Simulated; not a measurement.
## Sr_i (8-fold void) (0) in a 54-atom cell of SrCl2 (Fm-3m)

How does the lattice of SrCl2 (Fm-3m) respond to Sr_i (8-fold void) at charge 0, and which states lie at the filling edge? The model is a cell of 54 host atoms with 1 Sr put in.

Main program and level: unnamed code; plane-wave PAW DFT, PBEsol; relaxation and single points of a defect supercell.

**1. Starting point**

The cell holds 55 atoms: 19 Sr and 36 Cl. Cell: a = 9.769 Å, b = 14.653 Å, c = 14.653 Å, α = 60.0°, β = 60.0°, γ = 60.0°. It derives from SrCl2 (space group Fm-3m). Nearest the centre at fractional (0.250, 0.833, 0.167): Sr55 at 0.00 Å, Cl11 at 2.99 Å, Cl24 at 2.99 Å, Cl20 at 2.99 Å, Cl48 at 2.99 Å, Cl21 at 2.99 Å, Cl47 at 2.99 Å, Cl3 at 2.99 Å.

Screening for the image-charge correction: ε∞ = 3.02, ε0 = 7.80, from a response run on this crystal (DFPT, PBEsol) at that run's own cell.

The cell's shortest repeat is 9.8 Å.

**2. Geometry, PBEsol**

Each atom starts 0.05 Å or so off its site in a random direction: a symmetric start keeps its symmetry, and would miss off-centre moves and Jahn–Teller distortions. Forces are taken at one point at (¼, ¼, ¼).

Input file q0.relax/input.yaml:

```yaml
crystal:
  lattice:
    - [0.0, 6.90765922, 6.90765922]
    - [10.36148883, 0.0, 10.36148883]
    - [10.36148883, 10.36148883, 0.0]
  atoms:
    - { symbol: Sr, position: [0.0, 0.0, 0.0] }
    - { symbol: Cl, position: [0.375, 0.25, 0.25] }
    - { symbol: Cl, position: [0.125, 0.08333333, 0.08333333] }
    - { symbol: Sr, position: [0.0, 0.0, 0.33333333] }
    - { symbol: Cl, position: [0.375, 0.25, 0.58333333] }
    - { symbol: Cl, position: [0.125, 0.08333333, 0.41666667] }
    - { symbol: Sr, position: [0.0, 0.0, 0.66666667] }
    - { symbol: Cl, position: [0.375, 0.25, 0.91666667] }
    - { symbol: Cl, position: [0.125, 0.08333333, 0.75] }
    - { symbol: Sr, position: [0.0, 0.33333333, 0.0] }
    - { symbol: Cl, position: [0.375, 0.58333333, 0.25] }
    - { symbol: Cl, position: [0.125, 0.41666667, 0.08333333] }
    - { symbol: Sr, position: [0.0, 0.33333333, 0.33333333] }
    - { symbol: Cl, position: [0.375, 0.58333333, 0.58333333] }
    - { symbol: Cl, position: [0.125, 0.41666667, 0.41666667] }
    - { symbol: Sr, position: [0.0, 0.33333333, 0.66666667] }
    - { symbol: Cl, position: [0.375, 0.58333333, 0.91666667] }
    - { symbol: Cl, position: [0.125, 0.41666667, 0.75] }
    - { symbol: Sr, position: [0.0, 0.66666667, 0.0] }
    - { symbol: Cl, position: [0.375, 0.91666667, 0.25] }
    - { symbol: Cl, position: [0.125, 0.75, 0.08333333] }
    - { symbol: Sr, position: [0.0, 0.66666667, 0.33333333] }
    - { symbol: Cl, position: [0.375, 0.91666667, 0.58333333] }
    - { symbol: Cl, position: [0.125, 0.75, 0.41666667] }
    - { symbol: Sr, position: [0.0, 0.66666667, 0.66666667] }
    - { symbol: Cl, position: [0.375, 0.91666667, 0.91666667] }
    - { symbol: Cl, position: [0.125, 0.75, 0.75] }
    - { symbol: Sr, position: [0.5, 0.0, 0.0] }
    - { symbol: Cl, position: [0.875, 0.25, 0.25] }
    - { symbol: Cl, position: [0.625, 0.08333333, 0.08333333] }
    - { symbol: Sr, position: [0.5, 0.0, 0.33333333] }
    - { symbol: Cl, position: [0.875, 0.25, 0.58333333] }
    - { symbol: Cl, position: [0.625, 0.08333333, 0.41666667] }
    - { symbol: Sr, position: [0.5, 0.0, 0.66666667] }
    - { symbol: Cl, position: [0.875, 0.25, 0.91666667] }
    - { symbol: Cl, position: [0.625, 0.08333333, 0.75] }
    - { symbol: Sr, position: [0.5, 0.33333333, 0.0] }
    - { symbol: Cl, position: [0.875, 0.58333333, 0.25] }
    - { symbol: Cl, position: [0.625, 0.41666667, 0.08333333] }
    - { symbol: Sr, position: [0.5, 0.33333333, 0.33333333] }
    - { symbol: Cl, position: [0.875, 0.58333333, 0.58333333] }
    - { symbol: Cl, position: [0.625, 0.41666667, 0.41666667] }
    - { symbol: Sr, position: [0.5, 0.33333333, 0.66666667] }
    - { symbol: Cl, position: [0.875, 0.58333333, 0.91666667] }
    - { symbol: Cl, position: [0.625, 0.41666667, 0.75] }
    - { symbol: Sr, position: [0.5, 0.66666667, 0.0] }
    - { symbol: Cl, position: [0.875, 0.91666667, 0.25] }
    - { symbol: Cl, position: [0.625, 0.75, 0.08333333] }
    - { symbol: Sr, position: [0.5, 0.66666667, 0.33333333] }
    - { symbol: Cl, position: [0.875, 0.91666667, 0.58333333] }
    - { symbol: Cl, position: [0.625, 0.75, 0.41666667] }
    - { symbol: Sr, position: [0.5, 0.66666667, 0.66666667] }
    - { symbol: Cl, position: [0.875, 0.91666667, 0.91666667] }
    - { symbol: Cl, position: [0.625, 0.75, 0.75] }
    - { symbol: Sr, position: [0.25, 0.833333, 0.166667] }
  host:
    repeats: [2, 3, 3]
    atoms:
      - { symbol: Sr, position: [0.0, 0.0, 0.0] }
      - { symbol: Cl, position: [0.75, 0.75, 0.75] }
      - { symbol: Cl, position: [0.25, 0.25, 0.25] }
basis:
  ecutwfc: 420
  xc_grid: 2
hamiltonian:
  xc: pbesol
kpoints:
  mp_grid: { grid: [1, 1, 1], shift: [0.25, 0.25, 0.25] }
scf:
  occupations: { method: fixed }
  max_iter: 60
output:
  forces: true
  charged_corrections:
    epsilon: 3.02
    static_epsilon: 7.8
    defect_position: [0.25, 0.833333, 0.166667]
relax:
  f_tol: 0.02
  max_steps: 80
  random_displacement: { amplitude: 0.05, seed: 1977 }
checkpoint:
  write: "../q0.relax.run"
  compress: false
  write_wavefunctions: true
  write_every: 100000
```

The run is started by

```sh
> dft run input.yaml --threads 4 --pin off --max-ram 14131MiB --backend cpu --events-out ev --progress --plain --runs-dir out
```

Numbers of over 12 decimals in the logs are rounded to 6 here.

Output:

```text
[... repeated set-up lines and file paths are left out, and long positions are rounded to six places ...]
Engine: dft, aarch64-unknown-linux-gnu
Pseudopotentials: kind: paw
Pseudopotential: Sr, paw, valence charge 10, recommended cutoff 420 eV (normal), Sr.paw
Pseudopotential: Cl, paw, valence charge 7, recommended cutoff 420 eV (normal), Cl.paw
Functional definition: PBEsol
  exchange = pbesol_x
  correlation = pbesol_c
Crystal: 55 atoms, lattice volume = 1483.219 Å³
Basis set: ecut = 420 eV, 29085 PW (Γ), exchange–correlation on 144×200×200 points (8 copies of the dense FFT grid, shifted against one another)
Bands: 276, of which v1, the nominal top of the filled ones, is band 221 counted from 1 (220 counted from 0)
Symmetry: 1 space group operations
k-points: 1
Non-local potential: Sr, projectors of the file, l = 0: 3, l = 1: 2, l = 2: 2
Non-local potential: Cl, projectors of the file, l = 0: 2, l = 1: 2, l = 2: 2
PAW form: soft (Blöchl's): semilocal exchange-correlation on the pseudo side does not see the compensation charge
PAW frozen core: Sr, regenerated for the run's functional, and the local potential with it (the file was generated under x = pbe(κ = 0.804, μ = 0.219515), c = pbe(β = 0.066725))
PAW frozen core: Cl, regenerated for the run's functional, and the local potential with it (the file was generated under x = pbe(κ = 0.804, μ = 0.219515), c = pbe(β = 0.066725))
PAW one-centre angular grid: Sr, 110 points (default); XC on 64 Gauss nodes
PAW one-centre angular grid: Cl, 110 points (default); XC on 64 Gauss nodes
Initial density: superposition of atomic densities (neutral atoms: chi_scale 0, normalization atom), corrected by the library's trained network
Initial wavefunctions: pseudopotential atomic-orbital guess
Functional: x = pbesol(κ = 0.804, μ = 0.123457), c = pbesol(β = 0.046)
SCF iter   1: F=—  HF=-104674.570385 eV  |F-HF|=—  |Δ(HF+E_count)|=         —  Δρ=8.31e-3  dr2=4.20e0  ethr=1.77e-3  ⟨swp⟩=7.0  Hψ=1151  notcnv=0  defer=52
preconditioner: auto → Resta (q_TF=auto, 2.230 Å⁻¹)  ε∞=2.9  [insulator: Δε(μ)=0.019 eV  Ē_g=14.078 eV  n_scr=280 (ndim 8)  ℏωp=19.4 eV  f_vac=0.077  ε∞_Penn≈2.9]
SCF iter   2: F=—  HF=-104673.875887 eV  |F-HF|=—  |Δ(HF+E_count)|=   6.94e-1  Δρ=6.74e-3  dr2=1.41e0  ethr=9.50e-4  ⟨swp⟩=6.0  Hψ=425  notcnv=0  defer=53
SCF iter   3: F=—  HF=-104673.665007 eV  |F-HF|=—  |Δ(HF+E_count)|=   2.11e-1  Δρ=4.69e-3  dr2=7.65e-1  ethr=3.20e-4  ⟨swp⟩=4.0  Hψ=503  notcnv=0  defer=53
SCF iter   4: F=—  HF=-104673.653424 eV  |F-HF|=—  |Δ(HF+E_count)|=   1.16e-2  Δρ=4.59e-3  dr2=6.38e-1  ethr=1.73e-4  ⟨swp⟩=5.0  Hψ=236  notcnv=0  defer=53
SCF iter   5: F=—  HF=-104673.611446 eV  |F-HF|=—  |Δ(HF+E_count)|=   4.20e-2  Δρ=3.91e-3  dr2=4.93e-1  ethr=1.44e-4  ⟨swp⟩=3.0  Hψ=232  notcnv=0  defer=53
SCF iter   6: F=—  HF=-104673.621097 eV  |F-HF|=—  |Δ(HF+E_count)|=   9.65e-3  Δρ=4.13e-3  dr2=5.65e-1  ethr=1.12e-4  ⟨swp⟩=1.0  Hψ=229  notcnv=0  defer=53
SCF iter   7: F=—  HF=-104673.601879 eV  |F-HF|=—  |Δ(HF+E_count)|=   1.92e-2  Δρ=3.85e-3  dr2=4.66e-1  ethr=1.12e-4  ⟨swp⟩=1.0  Hψ=229  notcnv=0  defer=53
SCF iter   8: F=—  HF=-104673.606692 eV  |F-HF|=—  |Δ(HF+E_count)|=   4.81e-3  Δρ=3.63e-3  dr2=4.18e-1  ethr=1.06e-4  ⟨swp⟩=1.0  Hψ=229  notcnv=0  defer=53
SCF iter   9: F=—  HF=-104673.603971 eV  |F-HF|=—  |Δ(HF+E_count)|=   2.72e-3  Δρ=3.69e-3  dr2=4.30e-1  ethr=9.45e-5  ⟨swp⟩=1.0  Hψ=229  notcnv=0  defer=53
SCF iter  10: F=—  HF=-104673.611469 eV  |F-HF|=—  |Δ(HF+E_count)|=   7.50e-3  Δρ=3.91e-3  dr2=4.87e-1  ethr=9.45e-5  ⟨swp⟩=1.0  Hψ=229  notcnv=0  defer=53
SCF iter  11: F=—  HF=-104673.601318 eV  |F-HF|=—  |Δ(HF+E_count)|=   1.02e-2  Δρ=3.74e-3  dr2=4.42e-1  ethr=9.45e-5  ⟨swp⟩=1.0  Hψ=229  notcnv=0  defer=53
SCF iter  12: F=—  HF=-104673.603779 eV  |F-HF|=—  |Δ(HF+E_count)|=   2.46e-3  Δρ=3.88e-3  dr2=4.84e-1  ethr=9.45e-5  ⟨swp⟩=1.0  Hψ=295  notcnv=0  defer=53
SCF iter  13: F=—  HF=-104673.599723 eV  |F-HF|=—  |Δ(HF+E_count)|=   4.06e-3  Δρ=3.42e-3  dr2=3.70e-1  ethr=9.45e-5  ⟨swp⟩=1.0  Hψ=229  notcnv=0  defer=53
SCF iter  14: F=—  HF=-104673.600351 eV  |F-HF|=—  |Δ(HF+E_count)|=   6.29e-4  Δρ=3.53e-3  dr2=3.98e-1  ethr=8.38e-5  ⟨swp⟩=1.0  Hψ=229  notcnv=0  defer=53
SCF iter  15: F=—  HF=-104673.600013 eV  |F-HF|=—  |Δ(HF+E_count)|=   3.38e-4  Δρ=3.54e-3  dr2=3.99e-1  ethr=8.38e-5  ⟨swp⟩=1.0  Hψ=229  notcnv=0  defer=52
SCF iter  16: F=—  HF=-104673.598468 eV  |F-HF|=—  |Δ(HF+E_count)|=   1.54e-3  Δρ=7.26e-4  dr2=1.63e-2  ethr=8.38e-5  ⟨swp⟩=1.0  Hψ=229  notcnv=0  defer=52
SCF iter  17: F=—  HF=-104673.598629 eV  |F-HF|=—  |Δ(HF+E_count)|=   1.61e-4  Δρ=1.90e-3  dr2=1.16e-1  ethr=3.70e-6  ⟨swp⟩=1.0  Hψ=229  notcnv=0  defer=53
SCF iter  18: F=—  HF=-104673.598892 eV  |F-HF|=—  |Δ(HF+E_count)|=   2.63e-4  Δρ=2.65e-3  dr2=2.24e-1  ethr=3.70e-6  ⟨swp⟩=1.0  Hψ=229  notcnv=0  defer=53
SCF iter  19: F=—  HF=-104673.598535 eV  |F-HF|=—  |Δ(HF+E_count)|=   3.58e-4  Δρ=9.97e-4  dr2=3.17e-2  ethr=3.70e-6  ⟨swp⟩=1.0  Hψ=229  notcnv=0  defer=53
SCF iter  20: F=—  HF=-104673.598705 eV  |F-HF|=—  |Δ(HF+E_count)|=   1.70e-4  Δρ=2.16e-3  dr2=1.48e-1  ethr=3.70e-6  ⟨swp⟩=1.0  Hψ=229  notcnv=0  defer=53  recentre
SCF iter  21: F=—  HF=-104673.598502 eV  |F-HF|=—  |Δ(HF+E_count)|=   2.03e-4  Δρ=5.21e-4  dr2=8.34e-3  ethr=3.70e-6  ⟨swp⟩=1.0  Hψ=229  notcnv=0  defer=53
SCF iter  22: F=—  HF=-104673.598782 eV  |F-HF|=—  |Δ(HF+E_count)|=   2.80e-4  Δρ=4.25e-4  dr2=5.80e-3  ethr=1.89e-6  ⟨swp⟩=1.0  Hψ=276  notcnv=0  defer=53
SCF iter  23: F=—  HF=-104673.598779 eV  |F-HF|=—  |Δ(HF+E_count)|=   2.44e-6  Δρ=7.45e-5  dr2=1.77e-4  ethr=1.31e-6  ⟨swp⟩=1.0  Hψ=229  notcnv=0  defer=53
SCF iter  24: F=—  HF=-104673.598781 eV  |F-HF|=—  |Δ(HF+E_count)|=   1.56e-6  Δρ=2.47e-5  dr2=1.94e-5  ethr=4.01e-8  ⟨swp⟩=3.0  Hψ=231  notcnv=0  defer=53
SCF iter  25: F=—  HF=-104673.598782 eV  |F-HF|=—  |Δ(HF+E_count)|=   1.37e-6  Δρ=1.81e-4  dr2=1.03e-3  ethr=4.40e-9  ⟨swp⟩=3.0  Hψ=231  notcnv=0  defer=53  recentre
SCF iter  26: F=—  HF=-104673.598781 eV  |F-HF|=—  |Δ(HF+E_count)|=   7.96e-7  Δρ=1.12e-4  dr2=3.97e-4  ethr=4.40e-9  ⟨swp⟩=2.0  Hψ=230  notcnv=0  defer=53
SCF iter  27: F=-104673.598779 eV  HF=-104673.598781 eV  |F-HF|=2.40e-6  |Δ(HF+E_count)|=   4.57e-7  Δρ=1.14e-5  dr2=4.07e-6  ethr=2.26e-9  ⟨swp⟩=3.0  Hψ=511  notcnv=0
SCF 1 converged in 27 iterations: F = -104673.598779 eV  dr2 = 4.07e-6
  greatest PAW one-centre occupation: 0.986 electrons in one spin orbital (limit 2), on the Sr atom at site 36 (counted from 0), in its partial waves of l = 0
relax step   1: F+E_penalty+E_count = -104673.59877858 eV  Δ(F+E_penalty+E_count) = +0.000e0 eV  max|allowed force component| = 1.193e0 eV/Å  Δτ_max = 0.0000 Å  (27 SCF iters, dr2 threshold 1.00e-5 eV, accepted)
[... the SCF cycles and remarks between the steps are left out from here to the last step ...]
relax step   2: F+E_penalty+E_count = -104674.34829410 eV  Δ(F+E_penalty+E_count) = -7.495e-1 eV  max|allowed force component| = 1.790e-1 eV/Å  Δτ_max = 0.1985 Å  (23 SCF iters, dr2 threshold 8.90e-5 eV, accepted)
relax step   3: F+E_penalty+E_count = -104674.40570300 eV  Δ(F+E_penalty+E_count) = -5.741e-2 eV  max|allowed force component| = 6.612e-2 eV/Å  Δτ_max = 0.0722 Å  (13 SCF iters, dr2 threshold 2.00e-6 eV, accepted)
relax step   4: F+E_penalty+E_count = -104674.41238661 eV  Δ(F+E_penalty+E_count) = -6.684e-3 eV  max|allowed force component| = 1.774e-2 eV/Å  Δτ_max = 0.0202 Å  (16 SCF iters, accepted)
SCF iter   1: F=—  HF=-104674.412704 eV  |F-HF|=—  |Δ(HF+E_count)|=         —  Δρ=3.06e-4  dr2=3.12e-3  ethr=2.06e-6  ⟨swp⟩=5.0  Hψ=491  notcnv=0  defer=53
SCF iter   2: F=—  HF=-104674.416756 eV  |F-HF|=—  |Δ(HF+E_count)|=   4.05e-3  Δρ=2.58e-3  dr2=2.34e-1  ethr=7.06e-7  ⟨swp⟩=2.0  Hψ=498  notcnv=0  defer=53  recentre
SCF iter   3: F=—  HF=-104674.412600 eV  |F-HF|=—  |Δ(HF+E_count)|=   4.16e-3  Δρ=1.03e-4  dr2=2.82e-4  ethr=7.06e-7  ⟨swp⟩=2.0  Hψ=432  notcnv=0  defer=53
SCF iter   4: F=—  HF=-104674.412592 eV  |F-HF|=—  |Δ(HF+E_count)|=   8.68e-6  Δρ=3.76e-4  dr2=4.88e-3  ethr=6.39e-8  ⟨swp⟩=3.0  Hψ=432  notcnv=0  defer=47
SCF iter   5: F=—  HF=-104674.412589 eV  |F-HF|=—  |Δ(HF+E_count)|=   2.18e-6  Δρ=2.12e-4  dr2=1.53e-3  ethr=6.39e-8  ⟨swp⟩=2.0  Hψ=230  notcnv=0  defer=47
SCF iter   6: F=—  HF=-104674.412564 eV  |F-HF|=—  |Δ(HF+E_count)|=   2.51e-5  Δρ=1.00e-4  dr2=3.43e-4  ethr=6.39e-8  ⟨swp⟩=2.0  Hψ=230  notcnv=0  defer=47
SCF iter   7: F=—  HF=-104674.412530 eV  |F-HF|=—  |Δ(HF+E_count)|=   3.41e-5  Δρ=2.10e-5  dr2=1.45e-5  ethr=6.39e-8  ⟨swp⟩=1.0  Hψ=229  notcnv=0  defer=47
SCF iter   8: F=—  HF=-104674.412875 eV  |F-HF|=—  |Δ(HF+E_count)|=   3.45e-4  Δρ=5.04e-6  dr2=7.53e-7  ethr=3.28e-9  ⟨swp⟩=2.0  Hψ=230  notcnv=0  defer=47
SCF iter   9: F=—  HF=-104674.412875 eV  |F-HF|=—  |Δ(HF+E_count)|=   5.57e-8  Δρ=4.52e-6  dr2=7.08e-7  ethr=1.70e-10  ⟨swp⟩=2.0  Hψ=230  notcnv=0  defer=47
SCF iter  10: F=—  HF=-104674.412875 eV  |F-HF|=—  |Δ(HF+E_count)|=   1.39e-8  Δρ=1.85e-6  dr2=1.18e-7  ethr=1.60e-10  ⟨swp⟩=2.0  Hψ=230  notcnv=0  defer=47
SCF iter  11: F=-104674.412875 eV  HF=-104674.412875 eV  |F-HF|=1.40e-8  |Δ(HF+E_count)|=   2.78e-9  Δρ=8.94e-7  dr2=2.78e-8  ethr=2.26e-11  ⟨swp⟩=5.0  Hψ=706  notcnv=0
SCF 5 converged in 11 iterations: F = -104674.412875 eV  dr2 = 2.78e-8
relax step   5: F+E_penalty+E_count = -104674.41287532 eV  Δ(F+E_penalty+E_count) = -4.887e-4 eV  max|allowed force component| = 4.453e-3 eV/Å  Δτ_max = 0.0055 Å  (11 SCF iters, accepted)
NSCF: frozen V_eff on 1 k-points
the band table was solved once a step of the walk had ended and its energy, with any forces and stress, was formed, with the checks that follow a solve (1423 applications of the Hamiltonian). They found nothing against the state; [...]
SCF converged after 11 iterations
Free energy (F): -104674.412875 eV
Harris-Foulkes:  -104674.412875 eV  (|F-HF|=1.40e-8)
Internal energy: -104674.412875 eV  (E = F + TS)
E sigma→0 (E₀):  -104674.412875 eV
Fermi energy:    8.608733 eV
--- Per-component energies (eV) ---
  E_band       = -2548.790304
  E_kinetic    = 10483.597194
  E_local      = -21588.394888  (includes V_loc(G=0)·N_el)
  E_nonlocal   = 4901.165562
  E_hartree    = 5910.908528
  E_xc         = -7100.855550
  E_vxc        = -7470.953252  (∫ρ·V_xc dr)
  E_paw        = -73352.129937  (= ΣΔE_a)
  E_vpaw       = -696.025428  (= ΣTr[D̂ρ^β])
  E_aug_tail   = 0.003359  (compensation charges beyond the density's cutoff)
  E_ewald      = -23934.083299
  E_core_change = 5.376157  (= ΣΔE_core)
  E_smearing   = -0.000000  (= −TS)
  E_closure    = 0.000000  (closes the sum)
  Σ components = -104674.412875   (vs F -104674.412875, Δ=0.00e0)
--- Forces (eV/Å), atoms counted from 1 ---
  atom   1  Sr    -0.00029622    -0.00061687     0.00000237
  atom   2  Cl     0.00100735    -0.00031384     0.00006012
  atom   3  Cl     0.00151573    -0.00033191     0.00129919
  [... 7 atoms left out ...]
  atom  11  Cl    -0.00041941     0.00126873    -0.00034097
  [... 8 atoms left out ...]
  atom  20  Cl    -0.00122269     0.00024352    -0.00004575
  atom  21  Cl    -0.00096883     0.00155027    -0.00019682
  [... 2 atoms left out ...]
  atom  24  Cl     0.00033519     0.00069666     0.00002356
  [... 1 atom left out ...]
  atom  26  Cl    -0.00013974     0.00010407     0.00120842
  [... 20 atoms left out ...]
  atom  47  Cl    -0.00029649     0.00017666    -0.00112592
  atom  48  Cl     0.00058233     0.00157049     0.00035783
  atom  49  Sr     0.00053784     0.00001689     0.00063018
  [... 5 atoms left out ...]
  atom  55  Sr    -0.00060572    -0.00445312     0.00040725
  max |Σ_I F_I| component: 1.19e-6 eV/Å
--- Band table (eV) ---
  k-point 0: bands = ["-29.1014", "-29.1012", "-29.0717", "-29.0714", [... 268 left out ...] "10.9112", "10.9515", "11.0239", "11.0245"]
--- Relaxed structure (5 steps of the walk, 5 accepted, 0 SCFs on fresh bases) ---
  F+E_penalty+E_count = -104674.41287532 eV   max|allowed force component| = 4.453e-3 eV/Å
  atoms:
    - { symbol: Sr, position: [-0.011201, 0.008252, -0.008552] }
    - { symbol: Cl, position: [0.375963, 0.249963, 0.249577] }
    - { symbol: Cl, position: [0.127672, 0.078459, 0.084226] }
    [... 7 atoms left out ...]
    - { symbol: Cl, position: [0.373023, 0.588271, 0.247579] }
    [... 8 atoms left out ...]
    - { symbol: Cl, position: [0.372672, 0.914921, 0.248050] }
    - { symbol: Cl, position: [0.127589, 0.751600, 0.084663] }
    [... 2 atoms left out ...]
    - { symbol: Cl, position: [0.127354, 0.751921, 0.411278] }
    [... 1 atom left out ...]
    - { symbol: Cl, position: [0.372751, 0.915247, 0.921072] }
    [... 20 atoms left out ...]
    - { symbol: Cl, position: [0.882671, 0.914958, 0.248295] }
    - { symbol: Cl, position: [0.617732, 0.751278, 0.084611] }
    - { symbol: Sr, position: [0.510389, 0.658880, 0.340264] }
    [... 5 atoms left out ...]
    - { symbol: Sr, position: [0.250233, 0.833796, 0.165772] }
```

It took 1.9 min on 4 threads of Arm Neoverse V2, shared host; peak memory 2.4 GiB; 7.1 min of CPU time.

Relaxation path:

```tsv
step	energy less that of the first step (eV)	largest force component (eV/Å)
1	0.0000	1.1931
2	-0.7495	0.1790
3	-0.8069	0.0661
4	-0.8136	0.0177
5	-0.8141	0.0045
```

The atoms that moved most (Å, from the sites as typed, ahead of the random displacement, the mean shift of all atoms taken out):

```tsv
atom	dx	dy	dz	length
Sr4	0.168	-0.002	-0.001	0.168
Sr46	-0.167	0.002	0.003	0.167
Sr28	-0.002	-0.009	0.165	0.165
Sr1	0.002	-0.165	0.009	0.165
Sr22	0.004	0.008	-0.145	0.145
Sr49	-0.004	0.145	-0.008	0.145
Cl11	0.031	-0.038	0.038	0.062
Cl24	-0.031	-0.038	0.037	0.062
```

The largest force component ends at 0.0045 eV/Å, within the tolerance of 0.02 eV/Å. The energy fell by 0.81 eV, counted from the randomly displaced start.

Neighbours of Sr55 at the end:

```tsv
atom	distance (Å)
Cl3	2.927
Cl26	2.928
Cl48	2.931
Cl20	2.932
Cl47	2.932
Cl21	2.932
Cl24	2.937
Cl11	2.938
```

[end of part 1 of 2]

[Logs are printed without paths, hosts, clocks, repeated set-up lines and the standing remarks that a program may print on its own settings, such as how far it seeks lower states.]

[Hosts, paths, dates, database ids (printed as entryN), source tags and the programs' standing remarks are cut or masked in the printed files.]

[A defect's name tells the site on which it was built; relaxed atoms can leave that site.]

[For some hosts the program warned that the k-mesh of the response run may be too coarse for force constants and the static dielectric constant; such warnings are not shown here.]
